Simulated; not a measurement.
# Structural relaxation of glassy CaAl2SiO6 (130 atoms)

Wanted: the relaxed structure of glassy CaAl2SiO6 (130 atoms) and its electronic structure.

Method: Kohn-Sham DFT, PBE, PAW (set soft_2), plane waves.

Measured values to set the calculation against. A Ca0.33Al0.67Si0.33O2 glass plate was measured by high-energy x-ray diffraction at 20 K and the Si-O distance was fitted in the PDF (“Polyhedral units and network connectivity in calcium aluminosilicate glasses from high-energy x-ray diffraction”, 2000, arxiv:cond-mat/0007490): nearest Si–O distance 1.6 Å; nearest Al–O distance 1.75 Å; number of O about Al 3.95; nearest Ca–O distance 2.34 Å; number of O about Ca 5.3.

## (1) Set-up

The cell holds 130 atoms: 26 Al, 13 Ca, 78 O and 13 Si. Cell: a = 11.756 Å, b = 11.756 Å, c = 11.756 Å, α = 90.0°, β = 90.0°, γ = 90.0°. 130 atoms (26 Al, 13 Ca, 78 O, 13 Si) placed at random at 2.9 g/cm³, melted at 4500 K for 20 ps at fixed volume with the Morse and Coulomb pair potential with partial charges (Pedone, Malavasi, Menziani, Cormack and Segre, J. Phys. Chem. B 110, 11780 (2006)). Quenched from 4500 K to 300 K at 20 K/ps and fixed volume, held 5 ps.

Before any run, some limits are plain. The quench rate of 20 K/ps is orders of magnitude faster than experiment, which tends to freeze in extra defects. The network of bonds at the start is that of the classical potential that made the cell. The Brillouin zone is sampled at Γ only, in a cell whose shortest periodic width is 12 Å.

## (2) Single point at the start

A single point comes first, to see the forces before anything moves.

Contents of input.yaml:

```yaml
crystal:
  lattice:
    - [11.7561, 0.0, 0.0]
    - [0.0, 11.7561, 0.0]
    - [0.0, 0.0, 11.7561]
  atoms:
    - { symbol: Al, position: [0.76571, 0.4467, 0.09415] }
    - { symbol: Al, position: [0.42123, 0.84362, 0.48376] }
    - { symbol: Al, position: [0.35658, 0.88318, 0.11] }
    - { symbol: Al, position: [0.2523, 0.11597, 0.24256] }
    - { symbol: Al, position: [0.01744, 0.32575, 0.16481] }
    - { symbol: Al, position: [0.20854, 0.75933, 0.91599] }
    - { symbol: Al, position: [0.44533, 0.09428, 0.40958] }
    - { symbol: Al, position: [0.07989, 0.55647, 0.23965] }
    - { symbol: Al, position: [0.76001, 0.31342, 0.6271] }
    - { symbol: Al, position: [0.19606, 0.52687, 0.8036] }
    - { symbol: Al, position: [0.55076, 0.0176, 0.17572] }
    - { symbol: Al, position: [0.17792, 0.52336, 0.02698] }
    - { symbol: Al, position: [0.24429, 0.52551, 0.4302] }
    - { symbol: Al, position: [0.45358, 0.36079, 0.39261] }
    - { symbol: Al, position: [0.22757, 0.76313, 0.30766] }
    - { symbol: Al, position: [0.50962, 0.01835, 0.65342] }
    - { symbol: Al, position: [0.77616, 0.99013, 0.40019] }
    - { symbol: Al, position: [0.07221, 0.87504, 0.77608] }
    - { symbol: Al, position: [0.26729, 0.38531, 0.22143] }
    - { symbol: Al, position: [0.58989, 0.49252, 0.55595] }
    - { symbol: Al, position: [0.75736, 0.02526, 0.64722] }
    - { symbol: Al, position: [0.37111, 0.85678, 0.78085] }
    - { symbol: Al, position: [0.91469, 0.84642, 0.57239] }
    - { symbol: Al, position: [0.10676, 0.27222, 0.9676] }
    - { symbol: Al, position: [0.80549, 0.90659, 0.16179] }
    - { symbol: Al, position: [0.48733, 0.66041, 0.92797] }
    - { symbol: Ca, position: [0.6362, 0.89979, 0.92035] }
    - { symbol: Ca, position: [0.97912, 0.16618, 0.64875] }
    - { symbol: Ca, position: [0.88128, 0.40712, 0.36777] }
    - { symbol: Ca, position: [0.8095, 0.17342, 0.14749] }
    - { symbol: Ca, position: [0.66992, 0.50992, 0.80678] }
    - { symbol: Ca, position: [0.19536, 0.26621, 0.50349] }
    [... 92 atom lines left out ...]
    - { symbol: Si, position: [0.0318, 0.46533, 0.59943] }
    - { symbol: Si, position: [0.8205, 0.62605, 0.54853] }
    - { symbol: Si, position: [0.471, 0.29046, 0.66832] }
    - { symbol: Si, position: [0.96708, 0.75653, 0.31156] }
    - { symbol: Si, position: [0.64556, 0.6904, 0.13119] }
    - { symbol: Si, position: [0.85219, 0.32966, 0.88092] }
kpoints:
  mp_grid: { grid: [1, 1, 1] }
hamiltonian:
  xc: pbe
scf:
  occupations: { method: fixed }
output:
  forces: true
  stress: true
  populations: true
  dos:
    method: { smearing: { sigma: 0.15 } }
    de: 0.1
    projected: { site_lists: { Al: [Al], Ca: [Ca], O: [O], Si: [Si] } }
  eigenvalues: true
```

The run is started by

```console
> dft run input.yaml --threads 4 --pin off --max-ram 8192MiB --backend cpu --events-out ev --progress --plain --runs-dir out
```

Numbers of over 12 decimals in the logs are rounded to 6 here.

The program printed:

```text
Engine: dft, aarch64-unknown-linux-gnu
Pseudopotentials: kind: paw
Pseudopotential: Al, paw, valence charge 3, recommended cutoff 420 eV (normal), Al.paw
Pseudopotential: Ca, paw, valence charge 10, recommended cutoff 420 eV (normal), Ca.paw
Pseudopotential: O, paw, valence charge 6, recommended cutoff 420 eV (normal), O.paw
Pseudopotential: Si, paw, valence charge 4, recommended cutoff 420 eV (normal), Si.paw
Functional definition: PBE
  parameter kappa = 0.804
  parameter beta = 0.066725
  exchange = pbe_x(kappa = kappa, mu = beta*pi^2/3)
  correlation = pbe_c(beta = beta)
Crystal: 130 atoms, lattice volume = 1624.762 Å³
Basis set: ecut = 420 eV, 31559 PW (Γ), exchange–correlation on 160×160×160 points (8 copies of the dense FFT grid, shifted against one another)
Bands: 494, of which v1, the nominal top of the filled ones, is band 364 counted from 1 (363 counted from 0)
Symmetry: 1 space group operations
Space group: P1 (ITA 1), of the structure as read, at distance tolerance 1.2e-4 Å
k-points: 1
Non-local potential: Al, projectors of the file, l = 0: 2, l = 1: 2, l = 2: 1
Non-local potential: Ca, projectors of the file, l = 0: 3, l = 1: 2, l = 2: 2
Non-local potential: O, projectors of the file, l = 0: 2, l = 1: 2, l = 2: 1
Non-local potential: Si, projectors of the file, l = 0: 2, l = 1: 2, l = 2: 2
PAW form: soft (Blöchl's): semilocal exchange-correlation on the pseudo side does not see the compensation charge
PAW one-centre angular grid: Al, 110 points (default); XC on 64 Gauss nodes
PAW one-centre angular grid: Ca, 110 points (default); XC on 64 Gauss nodes
PAW one-centre angular grid: O, 110 points (default); XC on 64 Gauss nodes
PAW one-centre angular grid: Si, 110 points (default); XC on 64 Gauss nodes
Initial density: superposition of atomic densities (neutral atoms: chi_scale 0, normalization atom), corrected by the library's trained network
Initial wavefunctions: pseudopotential atomic-orbital guess
Functional: x = pbe(κ = 0.804, μ = 0.219515), c = pbe(β = 0.066725)
SCF iter   1: F=—  HF=-90290.836085 eV  |F-HF|=—  |Δ(HF+E_count)|=         —  Δρ=2.17e-3  dr2=9.48e-2  ethr=1.77e-3  ⟨swp⟩=6.0  Hψ=1757  notcnv=0  defer=126
preconditioner: auto → Resta (q_TF=auto, 2.387 Å⁻¹)  ε∞=3.4  [insulator: Δε(μ)=3.453 eV  Ē_g=15.756 eV  n_scr=364 (ndim 8)  ℏωp=24.4 eV  f_vac=0.072  ε∞_Penn≈3.4]
SCF iter   2: F=—  HF=-90290.861719 eV  |F-HF|=—  |Δ(HF+E_count)|=   2.56e-2  Δρ=1.15e-3  dr2=2.24e-2  ethr=1.30e-5  ⟨swp⟩=2.0  Hψ=921  notcnv=0  defer=128
SCF iter   3: F=—  HF=-90290.865365 eV  |F-HF|=—  |Δ(HF+E_count)|=   3.65e-3  Δρ=4.98e-4  dr2=6.17e-3  ethr=3.07e-6  ⟨swp⟩=3.0  Hψ=612  notcnv=0  defer=128
SCF iter   4: F=—  HF=-90290.866000 eV  |F-HF|=—  |Δ(HF+E_count)|=   6.35e-4  Δρ=1.63e-4  dr2=4.48e-4  ethr=8.48e-7  ⟨swp⟩=2.0  Hψ=610  notcnv=0  defer=128
SCF iter   5: F=—  HF=-90290.866028 eV  |F-HF|=—  |Δ(HF+E_count)|=   2.81e-5  Δρ=8.06e-5  dr2=1.05e-4  ethr=6.16e-8  ⟨swp⟩=2.0  Hψ=632  notcnv=0  defer=128
SCF iter   6: F=—  HF=-90290.866075 eV  |F-HF|=—  |Δ(HF+E_count)|=   4.76e-5  Δρ=4.67e-5  dr2=3.00e-5  ethr=1.44e-8  ⟨swp⟩=2.0  Hψ=677  notcnv=0  defer=128
SCF iter   7: F=—  HF=-90290.866832 eV  |F-HF|=—  |Δ(HF+E_count)|=   7.57e-4  Δρ=1.34e-5  dr2=2.69e-6  ethr=4.12e-9  ⟨swp⟩=2.0  Hψ=857  notcnv=0  defer=127
SCF iter   8: F=—  HF=-90290.866835 eV  |F-HF|=—  |Δ(HF+E_count)|=   2.39e-6  Δρ=9.30e-6  dr2=1.22e-6  ethr=3.70e-10  ⟨swp⟩=2.0  Hψ=650  notcnv=0  defer=127
SCF iter   9: F=-90290.866835 eV  HF=-90290.866835 eV  |F-HF|=3.61e-8  |Δ(HF+E_count)|=   1.20e-7  Δρ=2.48e-6  dr2=9.37e-8  ethr=1.37e-11  ⟨swp⟩=19.0  Hψ=3914  notcnv=0
SCF 1 converged in 9 iterations: F = -90290.866835 eV  dr2 = 9.37e-8
  greatest PAW one-centre occupation: 0.995 electrons in one spin orbital (limit 2), on the Ca atom at site 35 (counted from 0), in its partial waves of l = 0
SCF converged after 9 iterations
Free energy (F): -90290.866835 eV
Harris-Foulkes:  -90290.866835 eV  (|F-HF|=3.61e-8)
Internal energy: -90290.866835 eV  (E = F + TS)
E sigma→0 (E₀):  -90290.866835 eV
Fermi energy:    5.367960 eV
--- Per-component energies (eV) ---
  E_band       = -3102.807990
  E_kinetic    = 18817.433388
  E_local      = -44924.049156  (includes V_loc(G=0)·N_el)
  E_nonlocal   = 5157.309607
  E_hartree    = 16372.687353
  E_xc         = -9397.403407
  E_vxc        = -11069.763291  (∫ρ·V_xc dr)
  E_paw        = -42375.997398  (= ΣΔE_a)
  E_vpaw       = -3829.306983  (= ΣTr[D̂ρ^β])
  E_aug_tail   = 0.197865  (compensation charges beyond the density's cutoff)
  E_ewald      = -33941.045088
  E_smearing   = -0.000000  (= −TS)
  E_closure    = 0.000000  (closes the sum)
  Σ components = -90290.866835   (vs F -90290.866835, Δ=0.00e0)
--- Forces (eV/Å), atoms counted from 1 ---
  atom   1  Al     1.37448779    -0.69476178    -1.10816361
  atom   2  Al    -0.76864754     0.34409207     0.61283433
  atom   3  Al    -1.23218279     0.42405600    -0.17119674
  atom   4  Al    -0.25630135     2.93875265     0.42394642
  atom   5  Al     1.25927500    -0.48814016     0.45695673
  atom   6  Al     0.14933280     3.05306451    -1.17063196
  atom   7  Al     0.69643276    -1.09786510    -0.60705649
  atom   8  Al     2.31486854     0.47989104    -0.45264154
  atom   9  Al    -1.35657795    -1.40783703    -1.03106717
  atom  10  Al     1.78746081    -1.09755492    -2.00964770
  atom  11  Al     0.99989053     0.53957100     0.12929190
  atom  12  Al     0.46766373    -0.85794831     2.53575200
  atom  13  Al    -1.34837824     0.25495080     0.69136079
  atom  14  Al    -0.71166528    -1.67592055    -0.56356736
[...]
atom 129  Si     1.07312512    -0.28111777    -1.56678745
  atom 130  Si     0.52616565    -2.60315558     0.18991208
  max |Σ_I F_I| component: 2.54e-4 eV/Å
--- Stress (GPa, compression-positive) ---
        4.638591      -0.628051      -0.693819
       -0.628055       7.622174       1.224996
       -0.693830       1.224997       8.423617
  P = ⅓ Tr σ = 6.8948 GPa (68.948 kbar)
--- Band table (eV) ---
  k-point 0: bands = ["-34.8466", "-34.6698", "-34.4279", "-34.3696", [... 478 levels ...], "14.2447", "14.2682", "14.3563", "14.3833", "14.4065", "14.4667", "14.4872", "14.5115", "14.5785", "14.6078", "14.6374", "14.6423"]
--- Löwdin populations: 130 sites ---
  site symbol       q [e]
     0     Al      1.7266
     1     Al      1.6796
     2     Al      1.7316
[...]
129     Si      2.3572
  spilling = 0.011864 (of n_electrons = 728.000000)
```

Wall time 34 s (4 threads of Arm Neoverse V2, shared host); peak memory 2.4 GiB; 2.2 min of CPU time.

In the SCF lines HF is the Harris–Foulkes energy and dr2 the Hartree energy of the density residual, in eV; the loop may stop once dr2 is under the threshold and the program's other checks hold. Hψ counts applications of the Hamiltonian.

Read from the output:

* free energy: -90290.8668 eV
* free energy per atom: -694.5451 eV/atom
* SCF cycles: 9
* pressure: 6.895 GPa
* r.m.s. force component: 1.079 eV/Å
* longest force: 4.254 eV/Å
* Fermi energy: 5.368 eV
* gap (highest filled to lowest empty level): 3.391 eV
* spilling of the projection: 0.01186

The r.m.s. force component of 1.1 eV/Å and the pressure of 6.9 GPa set the starting point.

Length of the force by element:

| element | coordination | atoms | mean length of the force (eV/Å) | spread | least | most |
| --- | --- | --- | --- | --- | --- | --- |
| Al | all | 26 | 1.81 | 0.689 | 0.636 | 3.27 |
| Ca | all | 13 | 0.643 | 0.349 | 0.0912 | 1.48 |
| O | all | 78 | 1.68 | 0.84 | 0.271 | 4.25 |
| Si | all | 13 | 2.28 | 0.716 | 1.48 | 4.11 |

[end of part 1 of 3]

[Logs are printed without paths, hosts, clocks, repeated set-up lines and the standing remarks that a program may print on its own settings, such as how far it seeks lower states.]

[Hosts, paths, dates, database ids (printed as entryN), source tags and the programs' standing remarks are cut or masked in the printed files.]
